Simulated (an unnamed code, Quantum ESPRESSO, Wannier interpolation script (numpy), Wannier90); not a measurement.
# ZrTi: spin Hall conductivity from Wannier functions, part 3 of 3

How well does ZrTi turn a charge current into a spin current?

Quantum ESPRESSO and Wannier90; PBE, plane waves, spinors with spin–orbit coupling; Wannier interpolation.

So far. Step 8 (Sums over the zone): The model follows the run's bands within 1.5 eV of the Fermi energy to 17 meV r.m.s. and 105 meV at worst, inside the 50 and 400 meV that were set as limits. Step 8 (Sums over the zone): On the meshes from coarse to fine the spin Hall component z:xy at 300 K reads -198, -201 and -200 (hbar/e) S/cm. The last step changes it by under 1 %, so at the Fermi energy the sum has settled for this model.

## 9. Spin Hall conductivity by postw90

Level of this step: PBE plane-wave DFT on spinors with spin-orbit coupling, PseudoDojo norm-conserving fully relativistic potentials; Wannier interpolation, rigid bands, intrinsic parts (Wannier90).

postw90 gives one component by its own formula, as a check of size and sign.

w.win reads:

```
(the same file with)
berry = true
berry_task = shc
shc_method = qiao
berry_kmesh = 15 15 9
shc_alpha = 3
shc_beta = 1
shc_gamma = 2
kubo_adpt_smr = false
kubo_smr_fixed_en_width = 0.1
fermi_energy_min = 12.6156
fermi_energy_max = 14.6156
fermi_energy_step = 0.1
```

Launch:

```console
OMP_NUM_THREADS=1 mpirun -n 2 postw90.x w > shc.out
```

Log:

```text
[excerpt: banners, tables of k-points and intermediate centres left out]
                                    SYSTEM
                                    ------
                              Lattice Vectors (Ang)
                    a_1     3.108994   0.000000   0.000000
                    a_2    -1.554497   2.692468   0.000000
                    a_3     0.000000   0.000000   4.920467
                   Unit Cell Volume:      41.18858  (Ang^3)
                        Reciprocal-Space Vectors (Ang^-1)
                    b_1     2.020970   1.166808  -0.000000
                    b_2     0.000000   2.333616   0.000000
                    b_3     0.000000  -0.000000   1.276949
 *----------------------------------------------------------------------------*
 |   Site       Fractional Coordinate          Cartesian Coordinate (Ang)     |
 +----------------------------------------------------------------------------+
 | zr   1   0.00000   0.00000   0.00000   |    0.00000   0.00000   0.00000    |
 | ti   1   0.33333   0.66667   0.50000   |   -0.00000   1.79498   2.46023    |
 *----------------------------------------------------------------------------*
 *-------------------------------- POSTW90 -----------------------------------*
 |  Number of Wannier Functions               :                36             |
 |  Number of electrons per state             :                 1             |
 |  Scissor shift applied to conduction bands :             0.000             |
 |  Number of valence bands                   :       not defined             |
 |  Fermi energy     :      21 steps from   12.616 to   14.616 eV             |
 |  Output verbosity (1=low, 5=high)          :                 1             |
 |  Timing Level (1=low, 5=high)              :                 1             |
[... cut ...]
 +----------------------------------------------------------------------------+
 | Completeness relation is fully satisfied [Eq. (B1), PRB 56, 12847 (1997)]  |
 +----------------------------------------------------------------------------+
 |                  b_k Vectors (Ang^-1) and Weights (Ang^2)                  |
 |                  ----------------------------------------                  |
 |            No.         b_k(x)      b_k(y)      b_k(z)        w_b           |
 |            ---        --------------------------------     --------        |
 +----------------------------------------------------------------------------+
 |                           b_k Directions (Ang^-1)                          |
 |                           -----------------------                          |
 |            No.           x           y           z                         |
 |            ---        --------------------------------                     |
 +----------------------------------------------------------------------------+
 Reading restart information from file w.chk :
 written on   at 23:22:16 ... done
 Reading overlaps from w.mmn in get_AA_R
 Reading spin matrices from w.spn in get_SS_R : Created
 Reading spin matrices from w.spn in get_SHC_R : Created
 Reading overlaps from w.mmn in get_SHC_R
 Properties calculated in module  b e r r y
   * Spin Hall Conductivity
     Qiao's SHC (Phys.Rev.B 98.214402)
     Fermi energy scan
 Calculation started
   k-points       wall      diff
 Interpolation grid: 15 15 9
 Using fixed smearing
       fixed smearing width    0.100 eV
 Output data files related to Spin Hall conductivity:
   * w-shc-fermiscan.dat
 All done: postw90 exiting
```

T = 0 K, mesh [15, 15, 9]. Spin Hall conductivity, y:zx against shift of the Fermi energy, zero at the Fermi energy typed for the model:

```csv
shift of the Fermi energy (eV),"spin Hall conductivity, y:zx ((hbar/e) S/cm)"
-1.000,63.3
-0.900,56
-0.800,45.6
-0.700,77.4
-0.600,52.5
-0.500,67.1
-0.400,35.9
-0.300,35.4
-0.200,24.3
-0.100,-11.2
0.000,9.3
0.100,-49.6
0.200,-49.4
0.300,-66.2
0.400,-110
0.500,-192
0.600,-222
0.700,-669
0.800,-24.3
0.900,-95.5
1.000,-15.3
```

The scan is centred on the Fermi energy typed for the model. At zero temperature and on this coarse mesh it is a rough check: at zero shift it gives 9.3, and the dense sum at 300 K gave 23.3 for this component, at a Fermi energy moved by -21 meV. The two also damp close pairs of states differently (0.1 and 0.02 eV), which matters where spin–orbit splittings are that small.

## 10. A check by hand

The volume an atom is 20.59 Å³, and its cube root, d = 2.74 Å, serves as a length scale. One conductance quantum over that length gives (e²/h)/d = 3.874×10⁻⁵ S / 2.74×10⁻⁸ cm = 1414 S/cm. The computed -200 (ħ/e) × S/cm is -0.14 of that. For a sample with a resistivity of 50 μΩ cm (σ = 2×10⁴ S/cm, a value assumed for the example) the spin Hall angle, θ = (2e/ħ) σ_s/σ, would be 2 × -200/20000 = -2 %; authors who leave out the factor 2 quote half of that.

## 11. Results

```json
{
  "spin Hall conductivity z:xy (spin:current,field) at 300 K": "-200 (hbar/e) S/cm",
  "Wannier functions": "36, miss along the path 17 meV r.m.s. near the Fermi energy"
}
```

What this shows: The spin Hall conductivity z:xy is -200 (hbar/e) S/cm. Within ±1.0 eV this spin Hall component is largest in size, about -568, with the Fermi energy shifted by 0.65 eV; away from zero shift the mesh wasn't checked. Along the transition series the intrinsic spin Hall conductivity tends to be negative up to about seven s and d electrons an atom and positive beyond, following the sign of L·S. This crystal has 4, and its sign follows the trend. The curvature is concentrated in small spots (up to 210 Å² on the map), which is why the sums need dense meshes. Only the intrinsic part is computed; wherever there are carriers, scattering adds side-jump and skew parts of either sign. The cell comes from a database of computed structures and need not be a phase that has been made.

[Logs and program files are shortened in this print: banners, set-up blocks, solver, clock and traceback lines can be left out without a mark of their own.]

[Logs are printed without paths, hosts, clocks, repeated set-up lines and the standing remarks that a program may print on its own settings, such as how far it seeks lower states.]

[Hosts, paths, dates, database ids (printed as entryN), source tags and the programs' standing remarks are cut or masked in the printed files.]

[Where a cell is said to come from a database of computed structures, the database is the Materials Project.]

[Lattice constants of own cells that a recipe calls measured were typed without a cited source.]

[This study's Quantum ESPRESSO runs used version 7.5.]
